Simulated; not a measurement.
**Where V_Mg puts its levels in the gap of MgF2 (P4_2/mnm)**

Aim: at which Fermi levels does V_Mg in MgF2 (P4_2/mnm) change its charge? The model is a cell of 72 host atoms with 1 Mg taken out.

Calculated with an electronic-structure code; place-levels on PBEsol runs: charge-transition levels and formation energies with image-charge correction and potential alignment at the atomic sites; PAW set soft_1.

## Step 1: The starting structure

The cell holds 71 atoms: 23 Mg and 48 F. Cell: a = 9.418 Å, b = 9.418 Å, c = 9.329 Å, α = 90.0°, β = 90.0°, γ = 90.0°. It derives from MgF2 (space group P4_2/mnm). Nearest the centre at fractional (0.500, 0.500, 0.667): F15 at 2.02 Å, F70 at 2.02 Å, F48 at 2.03 Å, F28 at 2.03 Å, F54 at 2.03 Å, F34 at 2.03 Å, Mg62 at 3.11 Å, Mg56 at 3.11 Å.

The host's dielectric constants go in as inputs: (2.03, 2.03, 2.06) for the electrons alone, (5.73, 5.73, 4.84) with the ions, from a response run on this crystal (DFPT, PBEsol) at that run's own cell.

The relaxed host is scaled by +1.5 % along all axes; the dielectric constants are those of the unstrained host.

The cell's shortest repeat is 9.3 Å.

## Step 2: The runs of each charge state

A transition level is the Fermi level at which two charge states cost the same, so each charge needs its own total energy, at its own relaxed structure.

Random displacements of about 0.05 Å break the site symmetry at the start, so that the relaxation can reach a distorted minimum if there is one. Forces are taken at one point at (¼, ¼, ¼). The cell holds 2 electrons more than the neutral one, with a uniform background that keeps it neutral on the whole.

The sampling was tested on the host first: at the k-points planned (1x1x1 shifted 0.25 0.25 0.25) its energy lies 0.000 eV an atom from the dense-mesh value, under the bound of 0.02 eV set for this test; that bounds the host's error, not the defect's.

One of the inputs; charge, spin and start change from state to state.

Input file qm2.relax/input.yaml:

```yaml
crystal:
  lattice:
    - [9.41791829, 0.0, 0.0]
    - [0.0, 9.41791829, 0.0]
    - [0.0, 0.0, 9.3287874]
  atoms:
    - { symbol: Mg, position: [0.25, 0.25, 0.16666667] }
    - { symbol: Mg, position: [0.0, 0.0, 0.0] }
[... 4 atom lines left out ...]
    - { symbol: Mg, position: [0.25, 0.25, 0.5] }
[... 5 atom lines left out ...]
    - { symbol: Mg, position: [0.25, 0.25, 0.83333333] }
[... 1 atom line left out ...]
    - { symbol: F, position: [0.34826869, 0.34826869, 0.66666667] }
[... 9 atom lines left out ...]
    - { symbol: Mg, position: [0.25, 0.75, 0.5] }
[... 2 atom lines left out ...]
    - { symbol: F, position: [0.40173131, 0.59826869, 0.5] }
[... 2 atom lines left out ...]
    - { symbol: Mg, position: [0.25, 0.75, 0.83333333] }
[... 1 atom line left out ...]
    - { symbol: F, position: [0.34826869, 0.84826869, 0.66666667] }
    - { symbol: F, position: [0.40173131, 0.59826869, 0.83333333] }
    - { symbol: F, position: [0.15173131, 0.65173131, 0.66666667] }
[... 7 atom lines left out ...]
    - { symbol: Mg, position: [0.75, 0.25, 0.5] }
[... 4 atom lines left out ...]
    - { symbol: F, position: [0.59826869, 0.40173131, 0.5] }
    - { symbol: Mg, position: [0.75, 0.25, 0.83333333] }
[... 1 atom line left out ...]
    - { symbol: F, position: [0.84826869, 0.34826869, 0.66666667] }
[... 1 atom line left out ...]
    - { symbol: F, position: [0.65173131, 0.15173131, 0.66666667] }
    - { symbol: F, position: [0.59826869, 0.40173131, 0.83333333] }
[... 1 atom line left out ...]
    - { symbol: Mg, position: [0.5, 0.5, 0.0] }
[... 4 atom lines left out ...]
    - { symbol: Mg, position: [0.75, 0.75, 0.5] }
    - { symbol: Mg, position: [0.5, 0.5, 0.33333333] }
[... 4 atom lines left out ...]
    - { symbol: Mg, position: [0.75, 0.75, 0.83333333] }
[... 2 atom lines left out ...]
    - { symbol: F, position: [0.65173131, 0.65173131, 0.66666667] }
    - { symbol: F, position: [0.59826869, 0.90173131, 0.83333333] }
  host:
    repeats: [2, 2, 3]
    atoms:
      - { symbol: Mg, position: [0.5, 0.5, 0.5] }
      - { symbol: Mg, position: [0.0, 0.0, 0.0] }
      - { symbol: F, position: [0.69653738, 0.69653738, 0.0] }
      - { symbol: F, position: [0.80346262, 0.19653738, 0.5] }
      - { symbol: F, position: [0.30346262, 0.30346262, 0.0] }
      - { symbol: F, position: [0.19653738, 0.80346262, 0.5] }
total_charge: -2
basis:
  ecutwfc: 420
  xc_grid: 2
hamiltonian:
  xc: pbesol
  pseudopotentials: { kind: paw, paw: { folder: soft_1 }, xc_functional: pbe }
kpoints:
  mp_grid: { grid: [1, 1, 1], shift: [0.25, 0.25, 0.25] }
scf:
  occupations: { method: fixed }
  max_iter: 60
output:
  forces: true
  charged_corrections:
    epsilon: [2.03, 2.03, 2.06]
    static_epsilon: [5.73, 5.73, 4.84]
    defect_position: [0.5, 0.5, 0.666667]
relax:
  f_tol: 0.02
  max_steps: 80
  random_displacement: { amplitude: 0.05, seed: 2744 }
checkpoint:
  write: "../qm2.relax.run"
  compress: false
  write_wavefunctions: true
  write_every: 100000
```

On the command line:

```bash
dft run input.yaml --threads 8 --pin off --max-ram 15073MiB --backend cpu --events-out ev --progress --plain --runs-dir out
```

The relaxed structure is kept and the sampling changed to a 2×2×2 shifted mesh.

The run of this state that the levels use, under PBEsol:

Input file qm2.point/input.yaml:

```yaml
crystal:
  checkpoint: "../qm2.relax.run"
  host: checkpoint
total_charge: -2
basis:
  ecutwfc: 420
  xc_grid: 2
hamiltonian:
  xc: pbesol
  pseudopotentials: { kind: paw, paw: { folder: soft_1 }, xc_functional: pbe }
kpoints:
  mp_grid: { grid: [2, 2, 2], shift: [0.5, 0.5, 0.5] }
scf:
  occupations: { method: fermi_dirac, width: 0.01 }
  max_iter: 60
output:
  forces: true
  eigenvalues: true
  charged_corrections:
    epsilon: [2.03, 2.03, 2.06]
    static_epsilon: [5.73, 5.73, 4.84]
    defect_position: [0.5, 0.5, 0.666667]
  eigenstates: { localisation: true }
  populations: true
checkpoint:
  read: "../qm2.relax.run"
  write: "../qm2.point.run"
  compress: false
  write_wavefunctions: false
  write_every: 100000
```

Relaxations under PBEsol at one point at (¼, ¼, ¼); times on 8 threads of Arm Neoverse V2, shared host:

```tsv
charge	moment (μB)	occupations	outcome	steps	largest displacement against the far atoms (Å)	time
−2	0	fixed	converged	5	0.31	27 s
−1	1	fixed	not converged	2	-	96 s
−1	1	fermi-dirac	converged	5	0.29	2.2 min
0	0	fixed	not converged	-	-	23 s
0	0	fermi-dirac	converged	5	0.28	61 s
+1	1	fixed	not converged	-	-	53 s
+1	1	fermi-dirac	not converged	5	-	4.4 min
0	2	fixed	converged	5	0.28	2.7 min
```

Single points under PBEsol at a 2×2×2 shifted mesh; times on 8 threads of Arm Neoverse V2, shared host:

```tsv
charge	moment (μB)	occupations	outcome	time
−2	0	fermi-dirac	converged	31 s
−1	1	fermi-dirac	converged	3.1 min
0	0	fermi-dirac	converged	54 s
0	2	fermi-dirac	converged	2.9 min
```

Distances (Å) from the ideal centre to the nearest atoms after relaxation with PBEsol:

```tsv
charge	moment (μB)	1.	2.	3.	4.	5.	6.
−2	0	F 2.17	F 2.18	F 2.34	F 2.34	F 2.34	F 2.34
−1	1	F 2.13	F 2.15	F 2.31	F 2.31	F 2.32	F 2.32
0	0	F 2.13	F 2.14	F 2.30	F 2.30	F 2.31	F 2.31
0	2	F 2.11	F 2.12	F 2.30	F 2.30	F 2.30	F 2.31
```

## Step 3: Levels against the band edges, PBEsol

A charged cell interacts with its images and the background, and its potential has another zero than the host's. place-levels removes the first by a point-charge model, screened by the static dielectric constant since the ions have relaxed around the charge, and the second by comparing potentials at atoms far from the defect.

The host is a run of the defect-free crystal in the same cutoffs, grids and k-points, so that basis and sampling errors cancel in part in the differences. Its band edges come from a run of the primitive cell that searches the zone for them. The host is run in a cell of 18 atoms on a matching mesh. Chemical potentials are energies per atom of Mg (hcp), run with the same functional and cutoff.

Input file levels.point.yaml:

```yaml
host:
  run: host.point.run
  levels_from: { run: edges.point.run }
states: [qm2.point.run, qm1_M1.point.run, q0.point.run, q0_M2.point.run]
geometry_from:
  qm2.point.run: qm2.relax.run
  qm1_M1.point.run: qm1_M1.relax_smeared.run
  q0.point.run: q0.relax_smeared.run
  q0_M2.point.run: q0_M2.relax.run
  host.point.run: host.relax.run
chemical_potentials:
  Mg:
    energy: -1912.054729
    dataset: "<sha256 of the dataset>"
epsilon: [2.03, 2.03, 2.06]
static_epsilon: [5.73, 5.73, 4.84]
vertical:
  - { from: qm2.point.run, to: qm2.point_neutral.run }
  - { from: qm1_M1.point.run, to: qm1_M1.point_neutral.run }
```

On the command line:

```bash
dft place-levels levels.point.yaml -- --threads 8 --pin off --max-ram 15073MiB
```

Numbers of over 12 decimals in the logs are rounded to 6 here.

The program printed:

```text
[... repeated set-up lines and file paths are left out, and long positions are rounded to six places ...]
(0/-1) 0.455 eV above the valence edge, 6.145 eV under the conduction edge
(-1/-2) 1.501 eV above the valence edge, 5.098 eV under the conduction edge
formation energy of charge 0: +13.051 eV with the Fermi level at the valence edge
formation energy of charge -1: +13.506 eV with the Fermi level at the valence edge
formation energy of charge -2: +15.007 eV with the Fermi level at the valence edge
vertical -2 to 0: no energy, since no alignment is typed
  the change from vertical[0].from (qm2.point.run) to vertical[0].to (qm2.point_neutral.run): by its potential at epsilon [2.03, 2.03, 2.06] it stands at 0.500 0.500 0.667, with an rms radius of about 4.8 Å (2.6 2.6 3.1 Å across the planes of the cell's [...]
vertical -1 to 0: no energy, since no alignment is typed
  the change from vertical[1].from (qm1_M1.point.run) to vertical[1].to (qm1_M1.point_neutral.run): by its potential at epsilon [2.03, 2.03, 2.06] it stands at 0.500 0.500 0.672, with an rms radius of about 6.0 Å (3.1 3.1 4.1 Å across the planes of the cell's [...]
  edges by pbesol of host.levels_from (edges.point.run), its mesh sampled to repeats of 27.99 Å (the valence edge +0.092 eV and the conduction edge -0.571 eV from those of the host's own run), gap 6.599 eV; the host is sampled to repeats of 26.51 Å
  the defect's cells are sampled to repeats of 26.51 Å, like sampling
  charge 0: +0.000 eV for its dipole among its images, +0.000 omitted
  states[3] (q0_M2.point.run): levels filled in part (TS 0.007 eV): its energy is of no whole electron's
  charge -1: -82502.9590 eV with its correction of +0.680 eV, at epsilon [5.73, 5.73, 4.84], aligned at sites: -0.2786 eV, mean over 37 atomic sites at or beyond 4.66 Å from the defect at [0.5000, 0.5000, 0.6667], with -0.019169 for the charge's moments and [...]
  states[1] (qm1_M1.point.run): levels filled in part (TS 0.013 eV): its energy is of no whole electron's
  charge -2: -82499.6702 eV with its correction of +2.057 eV, at epsilon [5.73, 5.73, 4.84], aligned at sites: -0.2264 eV, mean over 37 atomic sites at or beyond 4.66 Å from the defect at [0.5000, 0.5000, 0.6667], with -0.043013 for the charge's moments and [...]
  charge 0: states[2] (q0.point.run) stands 0.124 eV higher, with a moment of 0.00 μB against 2.00
  states[2] (q0.point.run): levels filled in part (TS 0.022 eV): its energy is of no whole electron's
  of states[1] (qm1_M1.point.run): it parts from the run at its places by a charge that spreads by about 4.1 Å along one vector (1.6 Å or more is wide), by its potential at epsilon [2.03, 2.03, 2.06], taken for that of held ions (one typed too small widens [...]
  of states[0] (qm2.point.run): it parts from the run at its places by a charge that spreads by about 3.1 Å along one vector (1.6 Å or more is wide), by its potential at epsilon [2.03, 2.03, 2.06], taken for that of held ions (one typed too small widens it), [...]
  of vertical[0].from (qm2.point.run): it parts from the run at its places by a charge that spreads by about 3.1 Å along one vector (1.6 Å or more is wide), by its potential at epsilon [2.03, 2.03, 2.06], taken for that of held ions (one typed too small [...]
  vertical[0].to (qm2.point_neutral.run): levels filled in part (TS 0.014 eV): its energy is of no whole electron's
  vertical[1].from (qm1_M1.point.run): levels filled in part (TS 0.013 eV): its energy is of no whole electron's
  of vertical[1].from (qm1_M1.point.run): it parts from the run at its places by a charge that spreads by about 4.1 Å along one vector (1.6 Å or more is wide), by its potential at epsilon [2.03, 2.03, 2.06], taken for that of held ions (one typed too small [...]
  vertical[1].to (qm1_M1.point_neutral.run): levels filled in part (TS 0.020 eV): its energy is of no whole electron's
```

Run time: 0.34 s. Hardware: 8 threads of Arm Neoverse V2, shared host.

Levels between the charges placed, in eV above the valence top:

```tsv
	gap (eV)	(0/−1)	(−1/−2)
PBEsol	6.60	0.45	1.50
```

Corrections by state:

```tsv
charge	moment (μB)	image terms and alignment (eV)	band filling (eV)	ε used	over the lowest of its charge, as the program ranks them, band filling apart (eV)
0	2.0	0.000	-	-	0.000
−1	1.0	0.680	-	principal values (4.84, 5.73, 5.73)	0.000
−2	0.0	2.057	-	principal values (4.84, 5.73, 5.73)	0.000
0	0.0	0.000	-	-	0.124
```

The charged structures listed were also run neutral, and place-levels reads from each pair, by the potential or the spins, how wide the charge is by which they differ; that can be the carrier of either run.

```tsv
charge	rms radius (Å)	spread where it is widest against the cell (Å)	wide from (Å)	reading
−1	6.0	4.11	1.62	wide
−2	4.8	3.07	1.62	wide
```

The neutral runs of these pairs need not share the spin of the lowest neutral state, and very wide values only mean spread over the cell.

From the program's caveats on the states, each cut to its opening words:

- charge −1 (1 μB): it parts from the run at its places by a charge that spreads by about 4.1 Å along one vector (1.6 Å or more is wide), by its potential at epsilon [2.03, 2.03, [...]
- charge −2: it parts from the run at its places by a charge that spreads by about 3.1 Å along one vector (1.6 Å or more is wide), by its potential at epsilon [2.03, 2.03, [...]
- charge −2: the far atoms show a dipole or second moment of the defect's charge, for which the correction takes or leaves out 0.086 eV: further moments aren't read, and [...]

The host's formation energy from the elements is -3.524 eV per atom at this strain; it sets how far the chemical potentials can move.

Limit set by the element alone; other compounds of these elements are not counted. Chemical potentials from the elements' reference states: F 0.00 eV, Mg -10.57 eV. Formation energies (F-rich), with the Fermi level at the valence top and at the conduction bottom (gap 6.60 eV):

```tsv
charge	at valence top (eV)	at conduction bottom (eV)	correction included (eV)
0	2.48	2.48	0.00
−1	2.93	-3.67	0.68
−2	4.43	-8.77	2.06
```

```json
{"Fermi level (eV)": "0.00", "lowest formation energy (eV)": "2.48"}
{"Fermi level (eV)": "0.60", "lowest formation energy (eV)": "2.33"}
{"Fermi level (eV)": "1.20", "lowest formation energy (eV)": "1.73"}
{"Fermi level (eV)": "1.80", "lowest formation energy (eV)": "0.84"}
{"Fermi level (eV)": "2.40", "lowest formation energy (eV)": "-0.36"}
{"Fermi level (eV)": "3.00", "lowest formation energy (eV)": "-1.56"}
{"Fermi level (eV)": "3.60", "lowest formation energy (eV)": "-2.77"}
{"Fermi level (eV)": "4.20", "lowest formation energy (eV)": "-3.97"}
{"Fermi level (eV)": "4.80", "lowest formation energy (eV)": "-5.17"}
{"Fermi level (eV)": "5.40", "lowest formation energy (eV)": "-6.37"}
{"Fermi level (eV)": "6.00", "lowest formation energy (eV)": "-7.57"}
{"Fermi level (eV)": "6.60", "lowest formation energy (eV)": "-8.77"}
```

Limit set by the element alone; other compounds of these elements are not counted. Chemical potentials from the elements' reference states: Mg 0.00 eV, F -5.29 eV. Formation energies (Mg-rich), with the Fermi level at the valence top and at the conduction bottom (gap 6.60 eV):

```tsv
charge	at valence top (eV)	at conduction bottom (eV)	correction included (eV)
0	13.05	13.05	0.00
−1	13.51	6.91	0.68
−2	15.01	1.81	2.06
```

Fermi level (eV), lowest formation energy (eV) and a bar from the least value:
```
     0.00      13.05 ##############################
     0.60      12.91 ##############################
     1.20      12.31 ############################
     1.80      11.41 ##########################
     2.40      10.21 ######################
     3.00       9.01 ###################
     3.60       7.80 ################
     4.20       6.60 #############
     4.80       5.41 ##########
     5.40       4.21 ######
     6.00       3.01 ###
     6.60       1.81
```

## Step 4: Outcome

```
gap of the host                                                          : 6.60 eV (PBEsol)
level (0/minus 1)                                                        : 0.45 eV above the valence top
level (minus 1/minus 2)                                                  : 1.50 eV above the valence top
lowest of the charges placed, just above the valence top (0.02 eV)       : 0
lowest of the charges placed, just below the conduction bottom (0.02 eV) : −2
lowest formation energy at mid-gap of the charges run, F-rich            : -2.17 eV
lowest formation energy at mid-gap of the charges run, Mg-rich           : 8.41 eV
```

In words: Of the charges placed (−2, −1 and 0), the lowest changes at 0.45 eV (0/−1) and 1.50 eV (−1/−2) above the valence top, in a gap of 6.60 eV. (0/−1) lies nearer to a band edge than the share of the finite-size correction in it (0.68 eV), and that correction holds for a localised charge alone. Charges above 0 and below −2 were not placed, so these runs say nothing of levels that involve them. States placed: 0 at 2 μB and 0 μB; −1 at 1 μB; −2 at 0 μB. Other spin states or structures, where not listed, weren't placed. Corrections reach 2.1 eV, so the cell is small for these charges and their levels are rough. Charge +1 was tried but is not among the states placed, since no run of it finished at this stage. Limits: PBEsol makes the gap too small and tends to spread out bound carriers; where a gas molecule sets a chemical potential or the host's formation energy, its binding is uncorrected.

[Logs are printed without paths, hosts, clocks, repeated set-up lines and the standing remarks that a program may print on its own settings, such as how far it seeks lower states.]

[Hosts, paths, dates, database ids (printed as entryN), source tags and the programs' standing remarks are cut or masked in the printed files.]

[Where a table of states has a column of steps, it counts the stored structures, which are thinned; the runs took as many ionic steps or more.]

[A defect's name tells the site on which it was built; relaxed atoms can leave that site.]

[For some hosts the program warned that the k-mesh of the response run may be too coarse for force constants and the static dielectric constant; such warnings are not shown here.]
